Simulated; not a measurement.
# Fe_Mg (+1) in a 54-atom cell of MgO (Fm-3m)

Wanted: the geometry of Fe_Mg at charge +1 in MgO (Fm-3m), and the states that it brings. We take a cell of 54 host atoms with 1 Mg taken out and 1 Fe put in.

Main program and level: unnamed code; plane-wave PAW DFT, r2SCAN; relaxation and single points of a defect supercell at fixed charge in a uniform background.

In doubt: on Fe and Co compounds r2SCAN can change the orbital order between nearby geometries, unless the shell is half filled, which bears on forces and vibrations.

## (1) Starting point

The cell holds 54 atoms: 26 Mg, 27 O and 1 Fe. Cell: a = 8.925 Å, b = 8.925 Å, c = 8.925 Å, α = 60.0°, β = 60.0°, γ = 60.0°. It derives from MgO (space group Fm-3m). Nearest the centre at fractional (0.667, 0.667, 0.333): Fe51 at 0.00 Å, O28 at 2.10 Å, O44 at 2.10 Å, O32 at 2.10 Å, O34 at 2.10 Å, O46 at 2.10 Å, O50 at 2.10 Å, Mg9 at 2.98 Å. The cell carries charge +1.

The host's dielectric constants go in as inputs: 3.24 for the electrons alone, 10.37 with the ions, from a response run on this crystal (DFPT, PBEsol) at that run's own cell.

The cell's shortest repeat is 8.9 Å.

Spin is on, and the cell's moment is fixed at 5 μB.

## (2) Relaxation, r2SCAN

Each atom starts 0.05 Å or so off its site in a random direction: a symmetric start keeps its symmetry, and would miss off-centre moves and Jahn–Teller distortions. Forces are taken at one point at (¼, ¼, ¼). The cell holds 1 electron fewer than the neutral one, with a uniform background that keeps it neutral on the whole. The moment is locked at 5 μB to get this spin state; other moments, where tried, are runs of their own.

The input, qp1_M5.relax/input.yaml:

```yaml
crystal:
  lattice:
    - [0.0, 6.31124291, 6.31124291]
    - [6.31124291, 0.0, 6.31124291]
    - [6.31124291, 6.31124291, 0.0]
  atoms:
    - { symbol: Mg, position: [0.0, 0.0, 0.0] }
    - { symbol: O, position: [0.16666667, 0.16666667, 0.16666667] }
    - { symbol: Mg, position: [0.0, 0.0, 0.33333333] }
    - { symbol: O, position: [0.16666667, 0.16666667, 0.5] }
    - { symbol: Mg, position: [0.0, 0.0, 0.66666667] }
    - { symbol: O, position: [0.16666667, 0.16666667, 0.83333333] }
    - { symbol: Mg, position: [0.0, 0.33333333, 0.0] }
    - { symbol: O, position: [0.16666667, 0.5, 0.16666667] }
    - { symbol: Mg, position: [0.0, 0.33333333, 0.33333333] }
    - { symbol: O, position: [0.16666667, 0.5, 0.5] }
    - { symbol: Mg, position: [0.0, 0.33333333, 0.66666667] }
    - { symbol: O, position: [0.16666667, 0.5, 0.83333333] }
    - { symbol: Mg, position: [0.0, 0.66666667, 0.0] }
    - { symbol: O, position: [0.16666667, 0.83333333, 0.16666667] }
    - { symbol: Mg, position: [0.0, 0.66666667, 0.33333333] }
    - { symbol: O, position: [0.16666667, 0.83333333, 0.5] }
    - { symbol: Mg, position: [0.0, 0.66666667, 0.66666667] }
    - { symbol: O, position: [0.16666667, 0.83333333, 0.83333333] }
    - { symbol: Mg, position: [0.33333333, 0.0, 0.0] }
    - { symbol: O, position: [0.5, 0.16666667, 0.16666667] }
    - { symbol: Mg, position: [0.33333333, 0.0, 0.33333333] }
    - { symbol: O, position: [0.5, 0.16666667, 0.5] }
    - { symbol: Mg, position: [0.33333333, 0.0, 0.66666667] }
    - { symbol: O, position: [0.5, 0.16666667, 0.83333333] }
    - { symbol: Mg, position: [0.33333333, 0.33333333, 0.0] }
    - { symbol: O, position: [0.5, 0.5, 0.16666667] }
    - { symbol: Mg, position: [0.33333333, 0.33333333, 0.33333333] }
    - { symbol: O, position: [0.5, 0.5, 0.5] }
    - { symbol: Mg, position: [0.33333333, 0.33333333, 0.66666667] }
    - { symbol: O, position: [0.5, 0.5, 0.83333333] }
    - { symbol: Mg, position: [0.33333333, 0.66666667, 0.0] }
    - { symbol: O, position: [0.5, 0.83333333, 0.16666667] }
    - { symbol: Mg, position: [0.33333333, 0.66666667, 0.33333333] }
    - { symbol: O, position: [0.5, 0.83333333, 0.5] }
    - { symbol: Mg, position: [0.33333333, 0.66666667, 0.66666667] }
    - { symbol: O, position: [0.5, 0.83333333, 0.83333333] }
    - { symbol: Mg, position: [0.66666667, 0.0, 0.0] }
    - { symbol: O, position: [0.83333333, 0.16666667, 0.16666667] }
    - { symbol: Mg, position: [0.66666667, 0.0, 0.33333333] }
    - { symbol: O, position: [0.83333333, 0.16666667, 0.5] }
    - { symbol: Mg, position: [0.66666667, 0.0, 0.66666667] }
    - { symbol: O, position: [0.83333333, 0.16666667, 0.83333333] }
    - { symbol: Mg, position: [0.66666667, 0.33333333, 0.0] }
    - { symbol: O, position: [0.83333333, 0.5, 0.16666667] }
    - { symbol: Mg, position: [0.66666667, 0.33333333, 0.33333333] }
    - { symbol: O, position: [0.83333333, 0.5, 0.5] }
    - { symbol: Mg, position: [0.66666667, 0.33333333, 0.66666667] }
    - { symbol: O, position: [0.83333333, 0.5, 0.83333333] }
    - { symbol: Mg, position: [0.66666667, 0.66666667, 0.0] }
    - { symbol: O, position: [0.83333333, 0.83333333, 0.16666667] }
    - { symbol: Fe, position: [0.66666667, 0.66666667, 0.33333333], spin: 5.0 }
    - { symbol: O, position: [0.83333333, 0.83333333, 0.5] }
    - { symbol: Mg, position: [0.66666667, 0.66666667, 0.66666667] }
    - { symbol: O, position: [0.83333333, 0.83333333, 0.83333333] }
  host:
    repeats: [3, 3, 3]
    atoms:
      - { symbol: Mg, position: [0.0, 0.0, 0.0] }
      - { symbol: O, position: [0.5, 0.5, 0.5] }
total_charge: 1
basis:
  ecutwfc: 500
  xc_grid: 2
hamiltonian:
  xc: r2scan
  pseudopotentials: { kind: paw, paw: { folder: soft_1 } }
kpoints:
  mp_grid: { grid: [1, 1, 1], shift: [0.25, 0.25, 0.25] }
magnetization:
  spin_polarized: true
  initial_magnetization: 5
  spin_locking: { lock_magnetization: hard }
scf:
  occupations: { method: fixed }
  max_iter: 100
output:
  forces: true
  charged_corrections:
    epsilon: 3.24
    static_epsilon: 10.37
    defect_position: [0.666667, 0.666667, 0.333333]
relax:
  f_tol: 0.02
  max_steps: 80
  random_displacement: { amplitude: 0.05, seed: 3624 }
checkpoint:
  write: "../qp1_M5.relax.run"
  compress: false
  write_wavefunctions: true
  write_every: 100000
```

Run with:

```
dft run input.yaml --threads 8 --pin off --max-ram 15073MiB --backend cpu --events-out ev --progress --plain --runs-dir out
```

Numbers of over 12 decimals in the logs are rounded to 6 here.

Log:

```text
[... repeated set-up lines and file paths are left out, and long positions are rounded to six places ...]
Warning: This run holds its total moment fixed (magnetization.spin_locking.lock_magnetization: hard) and mixes its density by anderson or broyden (scf.mixing.algorithm, typed or taken by auto). [...]
Engine: dft, aarch64-unknown-linux-gnu
Pseudopotentials: kind: paw
Pseudopotential: Mg, paw, valence charge 10, recommended cutoff 500 eV (meta_gga), soft_1/Mg.paw
Pseudopotential: O, paw, valence charge 6, recommended cutoff 500 eV (meta_gga), soft_1/O.paw
Pseudopotential: Fe, paw, valence charge 16, recommended cutoff 500 eV (meta_gga), soft_1/Fe.paw
Functional definition: r2SCAN
  parameter k0 = 0.174
  parameter k1 = 0.065
  parameter a1 = 4.9479
  exchange = r2scan_x(k0 = k0, k1 = k1, a1 = a1)
  correlation = r2scan_c
Crystal: 54 atoms, lattice volume = 502.776 Å³
Basis set: ecut = 500 eV, 12675 PW (Γ), exchange–correlation on 144×144×144 points (8 copies of the dense FFT grid, shifted against one another)
Bands: 275, of which v1, the nominal top of the filled ones, is band 219 counted from 1 (218 counted from 0)
Symmetry: 1 space group operations
k-points: 1
Non-local potential: Mg, projectors of the file, l = 0: 3, l = 1: 2, l = 2: 1
Non-local potential: O, projectors of the file, l = 0: 2, l = 1: 2, l = 2: 1
Non-local potential: Fe, projectors of the file, l = 0: 3, l = 1: 2, l = 2: 3, l = 3: 1
PAW form: soft (Blöchl's): semilocal exchange-correlation on the pseudo side does not see the compensation charge
PAW frozen core: Mg, regenerated for the run's functional (the file was generated under x = pbe(κ = 0.804, μ = 0.219515), c = pbe(β = 0.066725))
PAW frozen core: O, regenerated for the run's functional (the file was generated under x = pbe(κ = 0.804, μ = 0.219515), c = pbe(β = 0.066725))
PAW frozen core: Fe, regenerated for the run's functional (the file was generated under x = pbe(κ = 0.804, μ = 0.219515), c = pbe(β = 0.066725))
PAW one-centre angular grid: Mg, 302 points (default); XC on 224 Gauss nodes
PAW one-centre angular grid: O, 302 points (default); XC on 160 Gauss nodes
PAW one-centre angular grid: Fe, 590 points (default); XC on 160 Gauss nodes
Initial density: superposition of atomic densities (chi_scale 0.1, normalization cell, long waves kept (reshape's long-wave potential 0.06 eV rms))
Starting moments: Σ|m| = 5 μB on 1 of 54 sites
Initial wavefunctions: pseudopotential atomic-orbital guess
Functional: x = r2scan, c = r2scan; τ floored in thin density (d = 2e-4 eV/Å³)
SCF iter   1: F=—  HF=-70007.853684 eV  |F-HF|=—  |Δ(HF+E_count)|=         —  Δρ=4.46e-2 (↑4.19e-2 ↓4.46e-2)  dr2=2.03e1  dr2_τ=5.08e-1  dr2_m=3.23e-1  M=5.000 μB ∫|m|=5.006 μB  β_m=1.20  ethr=3.10e-3  ⟨swp⟩=4.5  Hψ=1569  notcnv=0  defer=104
preconditioner: auto → Resta (q_TF=auto, 2.665 Å⁻¹)  ε∞=3.3  [insulator: Δε(μ)=1.933 eV  Ē_g=16.376 eV  n_scr=168 (ndim 8)  ℏωp=24.6 eV  f_vac=0.000  ε∞_Penn≈3.3]
spin=Collinear: Resta preconditioning applied to the charge; magnetization (m = ρ↑ − ρ↓) channel mixes plain (no charge-response kernel on spin).
SCF iter   2: F=—  HF=-70014.136954 eV  |F-HF|=—  |Δ(HF+E_count)|=    6.28e0  Δρ=2.95e-2 (↑2.95e-2 ↓2.93e-2)  dr2=1.05e1  dr2_τ=9.31e-2  dr2_m=2.55e-2  M=5.000 μB ∫|m|=5.095 μB  β_m=1.20  ethr=3.10e-3  ⟨swp⟩=2.5  Hψ=1034  notcnv=0  defer=106  κ⁻¹=1.0e0(r=1)
SCF iter   3: F=—  HF=-70017.362602 eV  |F-HF|=—  |Δ(HF+E_count)|=    3.23e0  Δρ=1.33e-2 (↑1.32e-2 ↓1.33e-2)  dr2=2.12e0  dr2_τ=3.21e-2  dr2_m=8.14e-2  M=5.000 μB ∫|m|=5.136 μB  β_m=1.20  ethr=2.41e-3  ⟨swp⟩=2.5  Hψ=839  notcnv=0  defer=108  κ⁻¹=2.6e-1(r=2)
SCF iter   4: F=—  HF=-70018.991412 eV  |F-HF|=—  |Δ(HF+E_count)|=    1.63e0  Δρ=5.04e-3 (↑5.04e-3 ↓4.92e-3)  dr2=2.23e-1  dr2_τ=5.36e-3  dr2_m=1.33e-3  M=5.000 μB ∫|m|=5.139 μB  β_m=1.20  ethr=4.85e-4  ⟨swp⟩=2.0  Hψ=1002  notcnv=0  defer=108  κ⁻¹=4.1e-2(r=3)
SCF iter   5: F=—  HF=-70019.104777 eV  |F-HF|=—  |Δ(HF+E_count)|=   1.13e-1  Δρ=3.22e-3 (↑3.22e-3 ↓3.22e-3)  dr2=9.19e-2  dr2_τ=1.78e-3  dr2_m=1.48e-4  M=5.000 μB ∫|m|=5.138 μB  β_m=1.20  ethr=5.10e-5  ⟨swp⟩=2.0  Hψ=456  notcnv=0  defer=108  κ⁻¹=4.6e-3(r=4)
SCF iter   6: F=—  HF=-70019.159764 eV  |F-HF|=—  |Δ(HF+E_count)|=   5.50e-2  Δρ=7.29e-4 (↑7.29e-4 ↓7.24e-4)  dr2=5.47e-3  dr2_τ=1.36e-4  dr2_m=9.48e-5  M=5.000 μB ∫|m|=5.134 μB  β_m=1.20  ethr=2.10e-5  ⟨swp⟩=2.0  Hψ=891  notcnv=0  defer=109  κ⁻¹=4.3e-4(r=5)
SCF iter   7: F=—  HF=-70019.166350 eV  |F-HF|=—  |Δ(HF+E_count)|=   6.59e-3  Δρ=4.08e-4 (↑3.96e-4 ↓4.08e-4)  dr2=1.64e-3  dr2_τ=4.69e-5  dr2_m=1.02e-5  M=5.000 μB ∫|m|=5.135 μB  β_m=1.20  ethr=1.25e-6  ⟨swp⟩=2.0  Hψ=892  notcnv=0  defer=109  κ⁻¹=1.2e-4(r=6)
SCF iter   8: F=—  HF=-70019.169197 eV  |F-HF|=—  |Δ(HF+E_count)|=   2.85e-3  Δρ=2.36e-4 (↑2.19e-4 ↓2.36e-4)  dr2=3.23e-4  dr2_τ=1.62e-5  dr2_m=9.42e-6  M=5.000 μB ∫|m|=5.135 μB  β_m=1.20  ethr=3.74e-7  ⟨swp⟩=2.0  Hψ=892  notcnv=0  defer=109  κ⁻¹=4.5e-5(r=7)
SCF iter   9: F=—  HF=-70019.169951 eV  |F-HF|=—  |Δ(HF+E_count)|=   7.53e-4  Δρ=1.04e-4 (↑9.97e-5 ↓1.04e-4)  dr2=8.02e-5  dr2_τ=3.12e-6  dr2_m=2.52e-7  M=5.000 μB ∫|m|=5.134 μB  β_m=1.20  ethr=7.40e-8  ⟨swp⟩=2.0  Hψ=887  notcnv=0  defer=109  κ⁻¹=5.8e-6(r=8)
SCF iter  10: F=—  HF=-70019.170111 eV  |F-HF|=—  |Δ(HF+E_count)|=   1.60e-4  Δρ=2.59e-5 (↑2.59e-5 ↓2.52e-5)  dr2=5.98e-6  dr2_τ=2.18e-7  dr2_m=1.39e-7  M=5.000 μB ∫|m|=5.134 μB  β_m=1.20  ethr=2.29e-9  ⟨swp⟩=2.0  Hψ=1665  notcnv=0  κ⁻¹=8.1e-7(r=8)
SCF iter  11: F=-70019.170129 eV  HF=-70019.170125 eV  |F-HF|=4.33e-6  |Δ(HF+E_count)|=   1.42e-5  Δρ=1.51e-5 (↑1.34e-5 ↓1.51e-5)  dr2=2.76e-6  dr2_τ=5.81e-8  dr2_m=5.16e-8  M=5.000 μB ∫|m|=5.134 μB  ethr=1.37e-9  ⟨swp⟩=1.0  Hψ=1443  notcnv=0
SCF 1 converged in 11 iterations: F = -70019.170129 eV  dr2 = 2.76e-6
  greatest PAW one-centre occupation: 1.003 electrons in one spin orbital (limit 2), on the Fe atom at site 50 (counted from 0), in its partial waves of l = 1
relax step   1: F+E_penalty+E_count = -70019.17012946 eV  Δ(F+E_penalty+E_count) = +0.000e0 eV  max|allowed force component| = 1.254e0 eV/Å  Δτ_max = 0.0000 Å  (11 SCF iters, dr2 threshold 1.00e-5 eV, accepted)
[... the SCF cycles and remarks between the steps are left out from here to the last step ...]
relax step   2: F+E_penalty+E_count = -70019.87093211 eV  Δ(F+E_penalty+E_count) = -7.008e-1 eV  max|allowed force component| = 5.898e-1 eV/Å  Δτ_max = 0.0521 Å  (7 SCF iters, dr2 threshold 9.82e-5 eV, accepted)
relax step   3: F+E_penalty+E_count = -70020.13724930 eV  Δ(F+E_penalty+E_count) = -2.663e-1 eV  max|allowed force component| = 1.549e-2 eV/Å  Δτ_max = 0.0557 Å  (7 SCF iters, dr2 threshold 2.17e-5 eV, accepted)
iter 1 solved again at ethr=3.06e-9 eV; its pass at ethr=3.10e-3 eV (dr2=1.34e-5 eV) is discarded
SCF iter   1: F=—  HF=-70020.137242 eV  |F-HF|=—  |Δ(HF+E_count)|=         —  Δρ=3.76e-5 (↑3.67e-5 ↓3.76e-5)  dr2=1.34e-5  dr2_τ=4.14e-7  dr2_m=2.96e-7  M=5.000 μB ∫|m|=5.121 μB  β_m=1.20  ethr=3.06e-9  ⟨swp⟩=1.0  Hψ=1372  notcnv=0  defer=99
SCF iter   2: F=—  HF=-70020.137246 eV  |F-HF|=—  |Δ(HF+E_count)|=   4.14e-6  Δρ=2.63e-5 (↑2.63e-5 ↓2.58e-5)  dr2=6.62e-6  dr2_τ=1.90e-7  dr2_m=2.63e-8  M=5.000 μB ∫|m|=5.121 μB  β_m=1.20  ethr=3.05e-9  ⟨swp⟩=2.0  Hψ=673  notcnv=0  defer=99  κ⁻¹=1.0e0(r=1)
SCF iter   3: F=—  HF=-70020.137251 eV  |F-HF|=—  |Δ(HF+E_count)|=   4.53e-6  Δρ=1.39e-5 (↑1.39e-5 ↓1.39e-5)  dr2=2.11e-6  dr2_τ=5.39e-8  dr2_m=2.81e-8  M=5.000 μB ∫|m|=5.121 μB  β_m=1.20  ethr=1.51e-9  ⟨swp⟩=2.0  Hψ=674  notcnv=0  defer=99  κ⁻¹=2.0e-1(r=2)
SCF iter   4: F=—  HF=-70020.137253 eV  |F-HF|=—  |Δ(HF+E_count)|=   1.89e-6  Δρ=4.23e-6 (↑4.11e-6 ↓4.23e-6)  dr2=2.85e-7  dr2_τ=4.37e-9  dr2_m=5.73e-9  M=5.000 μB ∫|m|=5.121 μB  β_m=1.20  ethr=4.83e-10  ⟨swp⟩=2.0  Hψ=882  notcnv=0  defer=99  κ⁻¹=8.2e-2(r=3)
SCF iter   5: F=-70020.137253 eV  HF=-70020.137253 eV  |F-HF|=1.80e-9  |Δ(HF+E_count)|=   1.54e-7  Δρ=2.22e-6 (↑2.22e-6 ↓2.17e-6)  dr2=5.74e-8  dr2_τ=8.34e-10  dr2_m=5.93e-10  M=5.000 μB ∫|m|=5.121 μB  ethr=2.29e-11  ⟨swp⟩=3.0  Hψ=1432  notcnv=0
SCF 4 converged in 5 iterations: F = -70020.137253 eV  dr2 = 5.74e-8
relax step   4: F+E_penalty+E_count = -70020.13725269 eV  Δ(F+E_penalty+E_count) = -3.389e-6 eV  max|allowed force component| = 1.533e-2 eV/Å  Δτ_max = 0.0000 Å  (5 SCF iters, accepted)
NSCF: frozen V_eff on 1 k-points
the band table was solved once a step of the walk had ended and its energy, with any forces and stress, was formed, with the checks that follow a solve (2271 applications of the Hamiltonian). They found nothing against the state; [...]
iter 1 solved again at ethr=1.31e-11 eV; its pass at ethr=3.10e-3 eV (dr2=5.75e-8 eV) is discarded
SCF iter   1: F=—  HF=-70020.137253 eV  |F-HF|=—  |Δ(HF+E_count)|=         —  Δρ=2.22e-6 (↑2.22e-6 ↓2.17e-6)  dr2=5.74e-8  dr2_τ=8.33e-10  dr2_m=5.93e-10  M=5.000 μB ∫|m|=5.121 μB  β_m=1.20  ethr=1.31e-11  ⟨swp⟩=1.0  Hψ=1531  notcnv=0
SCF iter   2: F=-70020.137253 eV  HF=-70020.137253 eV  |F-HF|=2.34e-9  |Δ(HF+E_count)|=   2.56e-9  Δρ=1.54e-6 (↑1.53e-6 ↓1.54e-6)  dr2=3.05e-8  dr2_τ=3.88e-10  dr2_m=2.45e-11  M=5.000 μB ∫|m|=5.121 μB  ethr=1.31e-11  ⟨swp⟩=2.5  Hψ=996  notcnv=0
SCF 5 converged in 2 iterations: F = -70020.137253 eV  dr2 = 3.05e-8
NSCF: frozen V_eff on 1 k-points
the band table was solved once a step of the walk had ended and its energy, with any forces and stress, was formed, with the checks that follow a solve (1585 applications of the Hamiltonian). They found nothing against the state; [...]
SCF converged after 2 iterations
Stability not checked: this state was not tested for a lower state beside it, because the mixer in use, unlike msr1, does not test its closes by its own steps (another_mixer; see scf.mixing.algorithm and scf.lower_state_search)
Magnetization: 5.0000 μB (221.0000 up, 216.0000 down)
Absolute magnetization: 5.1198 μB (∫|ρ↑−ρ↓|, with the PAW one-centre terms)
Spin contamination: 0.0061 ħ² per cell (⟨S²⟩ above its minimum at these occupations)
Per-site moments (μB) at R_I (Å): [(0.00150113, 0.860685), (0.00301052, 0.862495), (-1.9006735981979304e-5, 0.868114), [... 51 left out ...]
Free energy (F): -70020.137253 eV
Harris-Foulkes:  -70020.137253 eV  (|F-HF|=2.34e-9)
Internal energy: -70020.137253 eV  (E = F + TS)
E sigma→0 (E₀):  -70020.137253 eV
Fermi energy:    8.324803 (↑ 8.324803, ↓ 7.855055) eV
--- Per-component energies (eV) ---
  E_band       = -8456.940277
  E_kinetic    = 6834.038305
  E_local      = -46935.858623  (includes V_loc(G=0)·N_el)
  E_nonlocal   = 6756.593131
  E_hartree    = 15821.408839
  E_xc         = -2731.939382
  E_vxc        = -3938.990910  (∫ρ·V_xc dr)
  E_paw        = -13756.223745  (= ΣΔE_a)
  E_vpaw       = -3067.989207  (= ΣTr[D̂ρ^β])
  E_aug_tail   = 0.006483  (compensation charges beyond the density's cutoff)
  E_vtau       = 252.441235  (kinetic-family band-sum trace: ∫τ·v_τ [+ j·A + Jᵃ·Aᵃ] dr)
  E_ewald      = -36006.328968
  E_core_change = -1.833294  (= ΣΔE_core)
  E_smearing   = -0.000000  (= −TS)
  E_closure    = 0.000000  (closes the sum)
  E_deformation_potential = 18.499719  (in the stress; not in F)
  Σ components = -70020.137253   (vs F -70020.137253, Δ=0.00e0)
--- Forces (eV/Å), atoms counted from 1 ---
  atom   1  Mg     0.00118962    -0.00434558     0.00019321
  atom   2  O      0.00255148     0.00037294    -0.00073678
  [... 25 atoms left out ...]
  atom  28  O      0.01186421     0.01150011    -0.00254273
  [... 3 atoms left out ...]
  atom  32  O      0.00974856     0.00355474     0.00513399
  [... 1 atom left out ...]
  atom  34  O      0.00066319    -0.00568343    -0.00383014
  atom  35  Mg    -0.00099155    -0.00221580     0.00348851
  [... 8 atoms left out ...]
  atom  44  O      0.00395532     0.01343462     0.00416883
  [... 1 atom left out ...]
  atom  46  O     -0.00869490     0.00464068    -0.01504029
  atom  47  Mg    -0.00271392    -0.00389271     0.00910596
  [... 2 atoms left out ...]
  atom  50  O     -0.00766733    -0.00919428    -0.00545664
  atom  51  Fe    -0.00086483    -0.00816649     0.00615030
  [... 1 atom left out ...]
  atom  53  Mg     0.00152036     0.00198353     0.00164101
  [... 1 atom left out ...]
  max |Σ_I F_I| component: 1.88e-2 eV/Å
--- Charged-cell corrections in eV (Makov–Payne, q = +1.000 e, ε = 10.370) ---
  F (periodic)     = -70020.137253  (uncorrected; the corrections below are reported, never added to it)
  E_corr1          = +0.252188  (monopole, q²α_M/2εL)
  F Makov-Payne    = -70019.885065  (F + E_corr1; no measured alignment; for a localised charge, not one spread in a band: unchecked)
  no potential alignment in this run, which stands beside a crystal: run the host's input off dft write-host-input, and read the two finished runs by dft place-levels (neither reads a slab, a wire or a sheet, whose cell leaves a vacuum)
--- Band table (eV) ---
  k-point 0 ↑: bands = ["-85.9965", "-67.0307", "-67.0280", "-67.0277", [... 267 left out ...] "21.4718", "21.4723", "21.5361", "21.6524"]
  k-point 0 ↓: bands = ["-79.6016", "-67.0297", "-67.0270", "-67.0267", [... 267 left out ...] "21.6033", "21.6037", "21.7106", "21.7296"]
--- Relaxed structure (4 steps of the walk, 4 accepted, 0 SCFs on fresh bases) ---
  F+E_penalty+E_count = -70020.13725269 eV   max|allowed force component| = 1.533e-2 eV/Å
  atoms:
    - { symbol: Mg, position: [0.001779, 0.001340, -0.001076] }
    - { symbol: O, position: [0.167088, 0.166697, 0.166381] }
    [... 25 atoms left out ...]
    - { symbol: O, position: [0.504158, 0.503689, 0.496453] }
    [... 3 atoms left out ...]
    - { symbol: O, position: [0.504118, 0.829739, 0.170451] }
    [... 1 atom left out ...]
    - { symbol: O, position: [0.503998, 0.829669, 0.496545] }
    - { symbol: Mg, position: [0.331259, 0.666630, 0.669433] }
    [... 8 atoms left out ...]
    - { symbol: O, position: [0.830202, 0.503736, 0.170374] }
    [... 1 atom left out ...]
    - { symbol: O, position: [0.830106, 0.503783, 0.496429] }
    - { symbol: Mg, position: [0.667051, 0.330786, 0.669467] }
    [... 2 atoms left out ...]
    - { symbol: O, position: [0.830140, 0.829763, 0.170462] }
    - { symbol: Fe, position: [0.667124, 0.666570, 0.333653] }
    [... 1 atom left out ...]
    - { symbol: Mg, position: [0.667107, 0.666778, 0.669358] }
    [... 1 atom left out ...]
```

Wall time 1.7 min (8 threads of Arm Neoverse N1, shared host); peak memory 2.6 GiB; 13 min of CPU time.

Step by step:

| step | energy less that of the first step (eV) | largest force component (eV/Å) |
| --- | --- | --- |
| 1 | 0.0000 | 1.2535 |
| 2 | -0.7008 | 0.5898 |
| 3 | -0.9671 | 0.0155 |
| 4 | -0.9671 | 0.0153 |

The atoms that moved most (Å, from the sites as typed, ahead of the random displacement, the mean shift of all atoms taken out):

| atom | dx | dy | dz | length |
| --- | --- | --- | --- | --- |
| O46 | 0.000 | -0.047 | 0.001 | 0.047 |
| O28 | -0.001 | 0.000 | 0.047 | 0.047 |
| O34 | -0.046 | 0.000 | -0.001 | 0.046 |
| O32 | 0.000 | 0.046 | 0.000 | 0.046 |
| O50 | 0.000 | 0.000 | -0.046 | 0.046 |
| O44 | 0.046 | 0.000 | 0.001 | 0.046 |
| Mg9 | -0.016 | 0.017 | 0.000 | 0.023 |
| Mg47 | 0.000 | 0.016 | -0.017 | 0.023 |

The largest force component ends at 0.0153 eV/Å, within the tolerance of 0.02 eV/Å. The energy fell by 0.97 eV, counted from the randomly displaced start.

Neighbours of Fe51 at the end:

| atom | distance (Å) |
| --- | --- |
| O46 | 2.056 |
| O28 | 2.057 |
| O34 | 2.057 |
| O44 | 2.058 |
| O32 | 2.059 |
| O50 | 2.059 |
| Mg47 | 2.997 |
| Mg15 | 2.997 |
| Mg53 | 2.997 |
| Mg45 | 2.997 |
| Mg35 | 2.997 |
| Mg39 | 2.998 |
| Mg9 | 2.998 |
| Mg33 | 2.998 |
| Mg49 | 2.998 |
| Mg13 | 2.998 |

(Continued in part 2 of 2.)

[Logs are printed without paths, hosts, clocks, repeated set-up lines and the standing remarks that a program may print on its own settings, such as how far it seeks lower states.]

[Hosts, paths, dates, database ids (printed as entryN), source tags and the programs' standing remarks are cut or masked in the printed files.]

[A defect's name tells the site on which it was built; relaxed atoms can leave that site.]

[For some hosts the program warned that the k-mesh of the response run may be too coarse for force constants and the static dielectric constant; such warnings are not shown here.]
